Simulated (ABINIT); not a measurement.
# CdS (Hawleyite): Bethe-Salpeter spectra with ABINIT

Aim: follow the lowest exciton of CdS (Hawleyite) as the mesh is refined.

Method: PBE and many-body steps on it, plane waves, in ABINIT 10.8.3.

## Step 1: Starting point

The structure is cubic, space group F-43m (No. 216). Conventional cell: a = 5.916 Å, b = 5.916 Å, c = 5.916 Å, α = 90.00°, β = 90.00°, γ = 90.00°. Cd has 4 S at 2.56 Å nearest. Nearest to S lie 4 Cd at 2.56 Å. Farther neighbours and most contacts between anions are not listed.

 The runs that relaxed it are not among those shown.

## Step 2: Empty states on the mesh, 4×4×4 mesh, 123 bands

This step: ABINIT 10.8.3; DFT, PBE, plane waves, norm-conserving pseudopotentials.

The sums over transitions need many empty states on a uniform mesh; this step solves for them.

run.abi reads:

```
acell 3*1.0 Angstrom
rprim 
  -0.000000000000 2.958200000000 2.958200000000
  2.958200000000 -0.000000000000 2.958200000000
  2.958200000000 2.958200000000 -0.000000000000
ntypat 2
znucl 48 16
natom 2
typat 1 2
xred 
  0.000000000000 0.000000000000 0.000000000000
  0.250000000000 0.250000000000 0.250000000000
pp_dirpath "pseudos"
pseudos "Cd.upf, S.upf"
ecut 47
ngkpt 4 4 4
nshiftk 1
shiftk 0 0 0
kptopt 1
chksymbreak 0
iscf -2
irdden 1
istwfk *1
nband 123
nbdbuf 10
tolwfr 1e-09
nstep 60
prtvol 0
indata_prefix "in"
outdata_prefix "out"
tmpdata_prefix "tmp"
```

The run is started by

```sh
> OMP_NUM_THREADS=1 mpirun -n 8 abinit run.abi > log
```

Numbers of over 12 decimals in the logs are rounded to 6 here.

What it wrote:

```text
.Version 10.8.3 of ABINIT. v10.8.2 released Aug 2026.

 Symmetries : space group F-4 3 m (#216); Bravais cF (face-center cubic)
[... echo of the input left out ...]
== DATASET  1 ==================================================================
-   mpi_nproc: 8, omp_nthreads: 1 (-1 if OMP is not activated)

--- !DatasetInfo
iteration_state: {dtset: 1, }
dimensions: {natom: 2, nkpt: 8, mband: 123, nsppol: 1, nspinor: 1, nspden: 1, mpw: 5410, }
cutoff_energies: {ecut:  47.0, pawecutdg:  -1.0, }
[...]
3.05914    3.05914    3.07070    3.07070    3.07790    3.12055    3.14568    3.14568
   3.14568    3.14849    3.14849    3.15689    3.15689    3.15689    3.21359    3.21359
   3.21359    3.29388    3.36189
 prteigrs : prtvol=0 or 1, do not print more k-points.

== END DATASET(S) ==============================================================
================================================================================

 -outvars: echo values of variables after computation  --------
            nband         123
             nkpt           8
          spgroup         216
 [... the other variables as echoed above ...]

 Calculation completed.
```

Wall time 33 s (8 MPI ranks of Intel Xeon Platinum 8559C (Emerald Rapids), shared host); peak memory 0.74 GiB.

This step gave:

* gap: 1.051 eV
* k of the valence top: 0, 0, 0
* k of the conduction bottom: 0, 0, 0
* least direct gap: 1.051 eV
* k points computed: 8
* lowest point of the top converged band, above the valence top: 81.7125 eV

On this mesh the gap is 1.051 eV.

The density comes from a self-consistent run that is not shown.

## Step 3: Screening, 4×4×4 mesh, 113 bands, screening to 149.7 eV

The RPA dielectric matrix is built and inverted for each q.

This step: RPA screening on PBE, plane waves, norm-conserving pseudopotentials.

run.abi: that of step 2 with these lines changed.

```diff
@@ -20,10 +20,11 @@
 chksymbreak 0
-iscf -2
-irdden 1
 istwfk *1
-nband 123
-nbdbuf 10
-tolwfr 1e-09
-nstep 60
-prtvol 0
+occopt 1
+irdwfk 1
+optdriver 3
+nband 113
+ecuteps 5.5
+inclvkb 2
+awtr 1
+symchi 1
 indata_prefix "in"
```

What it wrote:

```text
.Version 10.8.3 of ABINIT. v10.8.2 released Aug 2026.

 Symmetries : space group F-4 3 m (#216); Bravais cF (face-center cubic)
[... echo of the input left out ...]
== DATASET  1 ==================================================================
-   mpi_nproc: 8, omp_nthreads: 1 (-1 if OMP is not activated)

--- !DatasetInfo
iteration_state: {dtset: 1, }
dimensions: {natom: 2, nkpt: 8, mband: 113, nsppol: 1, nspinor: 1, nspden: 1, mpw: 5410, }
cutoff_energies: {ecut:  47.0, pawecutdg:  -1.0, }
[...]
--------------------------------------------------------------------------------
[... chi0 elements left out ...]
 For q-point:  0.000010 0.000020 0.000030
  dielectric constant =  12.1317
  dielectric constant without local fields =  12.8569

  Average fulfillment of the sum rule on Im[epsilon] for q-point    1 :     64.93  [%]
[... wings left out ...]
  q-point number  2        q = ( 0.250000, 0.000000, 0.000000) [r.l.u.]
--------------------------------------------------------------------------------
[... chi0 elements left out ...]
  Average fulfillment of the sum rule on Im[epsilon] for q-point    2 :     76.80  [%]

 [... 6 further q-points ...]
```

The job ended after 35 s (8 MPI ranks; peak memory 2.1 GiB; 4.6 min of CPU time).

This step gave:

| Item | Value |
| --- | --- |
| ε∞ with local fields, on this mesh, along the program's q direction | 12.13 |
| the same without local fields | 12.86 |
| plasma frequency | 26.31 eV |
| plane waves in the screening matrix | 181 |

Local fields lower ε∞ by 6 %. On a Γ-centred mesh this coarse the value itself is usually too large, while a short band sum pulls it down.

## Step 4: Self-energy, 4×4×4 mesh, 113 bands, screening to 149.7 eV

The self-energy is evaluated for the states that the input lists, and the levels follow from it, in one-shot runs by the linearised quasiparticle equation.

This step: G0W0 on PBE, plane waves, norm-conserving pseudopotentials.

run.abi: that of step 3 with these lines changed.

```diff
@@ -23,8 +23,15 @@
 irdwfk 1
-optdriver 3
+optdriver 4
 nband 113
+gwcalctyp 0
+ecutsigx 47
+symsigma 1
+nkptgw 1
+kptgw 
+  0.0000000000 0.0000000000 0.0000000000
+bdgw 
+  11 17
 ecuteps 5.5
-inclvkb 2
-awtr 1
-symchi 1
+irdscr 1
+ppmodel 1
 indata_prefix "in"
```

What it wrote:

```text
.Version 10.8.3 of ABINIT. v10.8.2 released Aug 2026.

 Symmetries : space group F-4 3 m (#216); Bravais cF (face-center cubic)
[... echo of the input left out ...]
== DATASET  1 ==================================================================
-   mpi_nproc: 8, omp_nthreads: 1 (-1 if OMP is not activated)

--- !DatasetInfo
iteration_state: {dtset: 1, }
dimensions: {natom: 2, nkpt: 8, mband: 113, nsppol: 1, nspinor: 1, nspden: 1, mpw: 5410, }
cutoff_energies: {ecut:  47.0, pawecutdg:  -1.0, }
[...]
15  10.422 -10.464  -5.655  -4.288   0.807  -0.240 -10.044   0.420  10.842
       16  10.422 -10.464  -5.655  -4.288   0.807  -0.240 -10.044   0.420  10.842
       17  10.422 -10.464  -5.655  -4.288   0.807  -0.240 -10.044   0.420  10.842

== END DATASET(S) ==============================================================
================================================================================

 -outvars: echo values of variables after computation  --------
           etotal      0.0000000000E+00
            nband         113
             nkpt           8
          spgroup         216
 [... the other variables as echoed above ...]

 Calculation completed.
```

The job ended after 5.8 s (8 MPI ranks; peak memory 1.3 GiB; 44 s of CPU time).

This step gave:

| Item | Value |
| --- | --- |
| G0W0 gap on the points computed | 1.954 eV |
| starting gap on the mesh | 1.051 eV |
| k of the valence top | 0, 0, 0 |
| k of the conduction bottom | 0, 0, 0 |
| least direct G0W0 gap on the computed points | 1.954 eV |

The gap on the mesh goes from 1.05 eV to 1.95 eV, a correction of +0.90 eV.

The gap opens by 0.903 eV; the next steps shift the empty bands rigidly by 0.903 eV.

## Step 5: Excitons

Optical absorption needs the electron-hole interaction, solved here in a basis of vertical transitions on the mesh.

This step: Bethe-Salpeter equation on PBE with a scissors shift, plane waves, norm-conserving pseudopotentials.

run.abi: that of step 4 with these lines changed.

```diff
@@ -23,15 +23,17 @@
 irdwfk 1
-optdriver 4
-nband 113
-gwcalctyp 0
-ecutsigx 47
-symsigma 1
-nkptgw 1
-kptgw 
-  0.0000000000 0.0000000000 0.0000000000
-bdgw 
-  11 17
-ecuteps 5.5
+optdriver 99
+bs_calctype 1
+mbpt_sciss 0.903 eV
+bs_loband 11
+nband 15
+bs_exchange_term 1
+bs_coulomb_term 11
+bs_coupling 0
+bs_algorithm 1
+bs_freq_mesh 0 8 0.05 eV
+zcut 0.15 eV
+ecuteps 4
+ecutwfn 23.5
+inclvkb 2
 irdscr 1
-ppmodel 1
 indata_prefix "in"
```

What it wrote:

```text
.Version 10.8.3 of ABINIT. v10.8.2 released Aug 2026.

 Symmetries : space group F-4 3 m (#216); Bravais cF (face-center cubic)
[... echo of the input left out ...]
== DATASET  1 ==================================================================
-   mpi_nproc: 8, omp_nthreads: 1 (-1 if OMP is not activated)

--- !DatasetInfo
iteration_state: {dtset: 1, }
dimensions: {natom: 2, nkpt: 8, mband: 15, nsppol: 1, nspinor: 1, nspden: 1, mpw: 1924, }
cutoff_energies: {ecut:  23.5, pawecutdg:  -1.0, }
electrons: {nelect:   2.60000000E+01, charge:   0.00000000E+00, occopt:   1.00000000E+00, tsmear:   1.00000000E-02, }

 Exciton: Calculation of dielectric properties by solving the Bethe-Salpeter equation
 in frequency domain and reciprocal space on a transitions basis set.
 Based on a program developed by L. Reining, V. Olevano, F. Sottile,
 S. Albrecht, and G. Onida. Incorporated in ABINIT by M. Giantomassi.

.Using double precision arithmetic ; gwpc =  8

[... cell and pseudopotentials left out ...]
--------------------------------------------------------------------------------

 ==== K-mesh for the wavefunctions ====
 Number of points in the irreducible wedge :     8
[... list of points left out ...]
 Together with 24 symmetry operations and time-reversal symmetry
 yields    64 points in the full Brillouin Zone.

 ==== Q-mesh for the screening function ====
 Number of points in the irreducible wedge :     8
[... list of points left out ...]
 Together with 24 symmetry operations and time-reversal symmetry
 yields    64 points in the full Brillouin Zone.

 vcoul_init : cutoff-mode = AUXILIARY_FUNCTION
 q-points for optical limit:   1
     1)      0.000010    0.000020    0.000030
 setmesh: FFT mesh size selected  =    25x   25x   25
          total number of points  =        15625

 ==== Fundamental parameters for the solution of the Bethe-Salpeter equation: ====
 Algorithm: Direct diagonalization.
 Dimension of the v, W matrices,  npweps  = 137
 Cutoff for the wavefunctions,    npwwfn  = 1917
 Number of k-points in the IBZ,   nkibz   = 8
 Highest empty band included,     nband   = 15
 === Spin UP ===
 Number of resonant transitions          384
 Lowest occupied state                   11
 Highest occupied state                  13
 Lowest unoccupied state                 14
 Highest unoccupied state                15
 Minimum frequency [eV]           Emin    =   0.00
 Maximum frequency [eV]           Emax    =   8.00
 Frequency step [eV]              dE      =   0.05
 Lorentzian broadening [eV]       eta     =   0.15
 RPA L0 with KS energies and KS wavefunctions
 Scissors operator energy [eV] =          0.90
 Local fields effects (v term) included
 Excitonic effects (W term) included
 Full W_GG' included
 W is read from an external SCR file
 Resonant-only calculation (Hermitian case)

 Calculating epsilon_Macro(q-->0,w), along the following directions:
 q = (  1.027344  0.000000  0.000000) [r.l.u.]
 q = (  0.000000  1.027344  0.000000) [r.l.u.]
 q = (  0.000000  0.000000  1.027344) [r.l.u.]
 q = (  0.000000  0.889706  0.889706) [r.l.u.]
 q = (  0.889706  0.000000  0.889706) [r.l.u.]
 q = (  0.889706  0.889706  0.000000) [r.l.u.]
 Number of electrons calculated from density =   25.9805; Expected =   26.0000
 average of density, n =  0.074360
 r_s =    1.4752
 omega_plasma =   26.3042 [eV]

. Writing resonant excitonic Hamiltonian on file out_BSR; file size=   0.00 [Gb].
 Direct diagonalization of the resonant excitonic Hamiltonian, Matrix size= 384
. Using LAPACK sequential version.
 Excitonic eigenvalues in eV up to n=   32
   1.73454   1.73566   1.73806   3.62573   3.63327   3.63365   3.72796   3.72971
   3.73031   3.74675   3.74683   3.75287   3.75349   3.75377   3.75630   3.75677
   3.77063   3.77107   3.77139   4.32028   4.32200   4.32225   4.32736   4.32772
   4.32985   4.33360   4.33380   5.08095   5.08255   5.08313   5.11286   5.11472

 First excitonic eigenvalue=    1.73 [eV]
 Last  excitonic eigenvalue=   11.84 [eV]

 GW  direct gap       1.95  0.00 [eV]
 EXC direct gap       1.73  0.00 [eV]
 EXC binding energy   0.22  0.00 [eV]

 Excitonic eigenvalues up to the GW energy gap [eV]
  1 (  1.73  0.00)
  2 (  1.74  0.00)
  3 (  1.74  0.00)

 Macroscopic dielectric function:
 omega [eV] <KS_RPA_nlf>  <GW_RPA_nlf>  <BSE>
   0.0000  11.4702   0.0000   7.9499   0.0000   9.0999   0.0000
   0.0500  11.4833   0.0852   7.9523   0.0150   9.1038   0.0242
   0.1000  11.5228   0.1726   7.9597   0.0302   9.1156   0.0486
   0.1500  11.5897   0.2642   7.9721   0.0456   9.1354   0.0735
   0.2000  11.6853   0.3628   7.9895   0.0612   9.1633   0.0990
   0.2500  11.8119   0.4712   8.0121   0.0774   9.1996   0.1254
   0.3000  11.9722   0.5931   8.0400   0.0940   9.2446   0.1530
   0.3500  12.1703   0.7333   8.0734   0.1114   9.2988   0.1821
   0.4000  12.4112   0.8981   8.1126   0.1296   9.3625   0.2130
   0.4500  12.7010   1.0959   8.1579   0.1488   9.4365   0.2462

 Writing KS-RPA macroscopic dielectric function without local fields to file: out_RPA_NLF_MDF
 Writing GW-RPA macroscopic dielectric function without local fields to file: out_GW_NLF_MDF
 Writing EXC Macroscopic dielectric function to file: out_EXC_MDF

== END DATASET(S) ==============================================================
================================================================================

 -outvars: echo values of variables after computation  --------
           etotal      0.0000000000E+00
            nband          15
             nkpt           8
          spgroup         216
 [... the other variables as echoed above ...]

 Calculation completed.
```

Run time: 5.6 s. Hardware: 8 MPI ranks; peak memory 0.7 GiB; 43 s of CPU time.

This step gave:

```
direct gap of the transition levels                            : 1.954 eV
transitions in the window                                      : 384
first strong exciton (over a fiftieth of the strongest listed) : 1.735 eV
lowest state                                                   : 1.735 eV
binding of the lowest state below the direct gap               : 0.2195 eV
Coulomb term of one mesh cell                                  : 0.2261 eV
```

The binding is 0.97 times the screened Coulomb term of one mesh cell (0.23 eV), so it is not shown settled.

The lowest state lies at 1.735 eV, 0.219 eV under the direct gap.

Lines within 3 meV are set at the lowest of them, and the highest group, which the list may cut short, is left out. Lines of the exciton spectrum (strongest = 100):

```csv
position (eV),lines merged,"oscillator strength, relative"
1.734,3,100
3.626,1,24
3.633,2,46
3.728,3,0.0
3.747,2,0.0
```

The ε₂ has structure finer than the step of the table below, so its rows give means over 0.25 eV, whole bins alone (the curve runs from 0 to 7.95 eV). Peaks (eV: height): BSE 1.750: 25.3, 3.650: 17.9, 6.050: 12.4; no electron-hole interaction 1.950: 21.8, 3.950: 14.5, 4.550: 7.45, 6.300: 17.4; Kohn-Sham, no shift 1.050: 21.8, 3.050: 14.5, 3.650: 7.41, 5.400: 17.4, 7.250: 6.50.

Mean over the three Cartesian directions of q; broadening 0.15 eV; transition window only. Limits: finite bands, cutoff and mesh; no spin-orbit coupling; coarse k mesh; exciton not shown settled in the k mesh. ε₂ against photon energy; means over each step:

```csv
photon energy (eV),BSE,no electron-hole interaction,"Kohn-Sham, no shift"
0.25,0.127,0.0781,0.489
0.50,0.286,0.171,1.42
0.75,0.536,0.302,4.80
1.00,1.03,0.525,16.9
1.25,2.38,0.990,9.09
1.50,8.45,2.34,2.47
1.75,20.8,8.78,1.19
2.00,7.25,17.2,0.872
2.25,2.35,5.21,0.917
2.50,1.33,1.82,1.40
2.75,1.14,1.06,3.56
3.00,1.46,0.895,11.4
3.25,3.03,1.07,6.88
3.50,11.1,1.90,5.45
3.75,11.8,6.08,5.15
4.00,4.12,11.6,2.17
4.25,5.27,5.00,2.71
4.50,3.50,6.37,4.16
4.75,2.00,3.50,5.99
5.00,3.49,2.06,6.49
5.25,3.95,3.57,10.9
5.50,6.39,4.27,12.5
5.75,5.95,7.03,7.46
6.00,10.9,6.60,5.16
6.25,6.52,14.2,2.69
6.50,4.98,9.33,3.12
6.75,3.36,6.75,4.02
7.00,1.94,4.12,3.87
7.25,2.67,2.48,5.79
7.50,3.01,3.68,4.11
7.75,3.26,3.94,3.03
```

## Step 6: Triplet (no exchange term)

run.abi: that of step 5 with these lines changed.

```diff
@@ -28,3 +28,3 @@
 nband 15
-bs_exchange_term 1
+bs_exchange_term 0
 bs_coulomb_term 11
@@ -32,3 +32,3 @@
 bs_algorithm 1
-bs_freq_mesh 0 8 0.05 eV
+bs_freq_mesh 0 6 0.05 eV
 zcut 0.15 eV
```

What it wrote:

```text
.Version 10.8.3 of ABINIT. v10.8.2 released Aug 2026.

 Symmetries : space group F-4 3 m (#216); Bravais cF (face-center cubic)
[... echo of the input left out ...]
== DATASET  1 ==================================================================
-   mpi_nproc: 8, omp_nthreads: 1 (-1 if OMP is not activated)

--- !DatasetInfo
iteration_state: {dtset: 1, }
dimensions: {natom: 2, nkpt: 8, mband: 15, nsppol: 1, nspinor: 1, nspden: 1, mpw: 1924, }
cutoff_energies: {ecut:  23.5, pawecutdg:  -1.0, }
electrons: {nelect:   2.60000000E+01, charge:   0.00000000E+00, occopt:   1.00000000E+00, tsmear:   1.00000000E-02, }

 Exciton: Calculation of dielectric properties by solving the Bethe-Salpeter equation
 in frequency domain and reciprocal space on a transitions basis set.
 Based on a program developed by L. Reining, V. Olevano, F. Sottile,
 S. Albrecht, and G. Onida. Incorporated in ABINIT by M. Giantomassi.

.Using double precision arithmetic ; gwpc =  8

[... cell and pseudopotentials left out ...]
--------------------------------------------------------------------------------

 ==== K-mesh for the wavefunctions ====
 Number of points in the irreducible wedge :     8
[... list of points left out ...]
 Together with 24 symmetry operations and time-reversal symmetry
 yields    64 points in the full Brillouin Zone.

 ==== Q-mesh for the screening function ====
 Number of points in the irreducible wedge :     8
[... list of points left out ...]
 Together with 24 symmetry operations and time-reversal symmetry
 yields    64 points in the full Brillouin Zone.

 vcoul_init : cutoff-mode = AUXILIARY_FUNCTION
 q-points for optical limit:   1
     1)      0.000010    0.000020    0.000030
 setmesh: FFT mesh size selected  =    25x   25x   25
[...]
q = (  0.889706  0.889706  0.000000) [r.l.u.]
 Number of electrons calculated from density =   25.9805; Expected =   26.0000
 average of density, n =  0.074360
 r_s =    1.4752
 omega_plasma =   26.3042 [eV]

. Writing resonant excitonic Hamiltonian on file out_BSR; file size=   0.00 [Gb].
 Direct diagonalization of the resonant excitonic Hamiltonian, Matrix size= 384
. Using LAPACK sequential version.
 Excitonic eigenvalues in eV up to n=   32
   1.71461   1.71571   1.71813   3.57163   3.58229   3.58281   3.71722   3.71740
   3.72491   3.72747   3.72840   3.75202   3.75257   3.75286   3.75556   3.75599
   3.76172   3.76225   3.76255   4.30593   4.30765   4.30805   4.32314   4.32351
   4.32610   4.32756   4.32777   5.05320   5.05609   5.05699   5.07538   5.07653

 First excitonic eigenvalue=    1.71 [eV]
 Last  excitonic eigenvalue=   11.83 [eV]

 GW  direct gap       1.95  0.00 [eV]
 EXC direct gap       1.71  0.00 [eV]
 EXC binding energy   0.24  0.00 [eV]

 Excitonic eigenvalues up to the GW energy gap [eV]
  1 (  1.71  0.00)
  2 (  1.72  0.00)
  3 (  1.72  0.00)

 Macroscopic dielectric function:
 omega [eV] <KS_RPA_nlf>  <GW_RPA_nlf>  <BSE>
   0.0000  11.4702   0.0000   7.9499   0.0000   9.3270   0.0000
   0.0500  11.4833   0.0852   7.9523   0.0150   9.3311   0.0255
   0.1000  11.5228   0.1726   7.9597   0.0302   9.3435   0.0512
[...]
0.4000  12.4112   0.8981   8.1126   0.1296   9.6036   0.2248
   0.4500  12.7010   1.0959   8.1579   0.1488   9.6816   0.2599

 Writing KS-RPA macroscopic dielectric function without local fields to file: out_RPA_NLF_MDF
 Writing GW-RPA macroscopic dielectric function without local fields to file: out_GW_NLF_MDF
 Writing EXC Macroscopic dielectric function to file: out_EXC_MDF

== END DATASET(S) ==============================================================
================================================================================

 -outvars: echo values of variables after computation  --------
           etotal      0.0000000000E+00
            nband          15
             nkpt           8
          spgroup         216
 [... the other variables as echoed above ...]

 Calculation completed.
```

Wall time 5.5 s (8 MPI ranks); peak memory 0.7 GiB; 42 s of CPU time.

The lowest triplet lies at 1.715 eV; without spin-orbit coupling triplets are dark, so no spectrum is read.

(Continued in part 2 of 3.)

[Paths, hosts, dates, memory and timing lines, banners, echoed tables and standing remarks are left out of the program output.]

[Logs are printed without paths, hosts, clocks, repeated set-up lines and the standing remarks that a program may print on its own settings, such as how far it seeks lower states.]

[Runs of the session that timed out or met a known fault of the program may be left out.]

[Hosts, paths, dates, database ids (printed as entryN), source tags and the programs' standing remarks are cut or masked in the printed files.]

[G0W0 gaps are taken among the corrected bands and points alone; a level outside them can change the order at an edge.]

[Where the unnamed code stands beside ABINIT at settings called matched, ABINIT's density can come from a denser mesh and the files from another edition; pairs whose starting gaps differed by over 0.03 eV were left out, so agreement reads better than it is.]
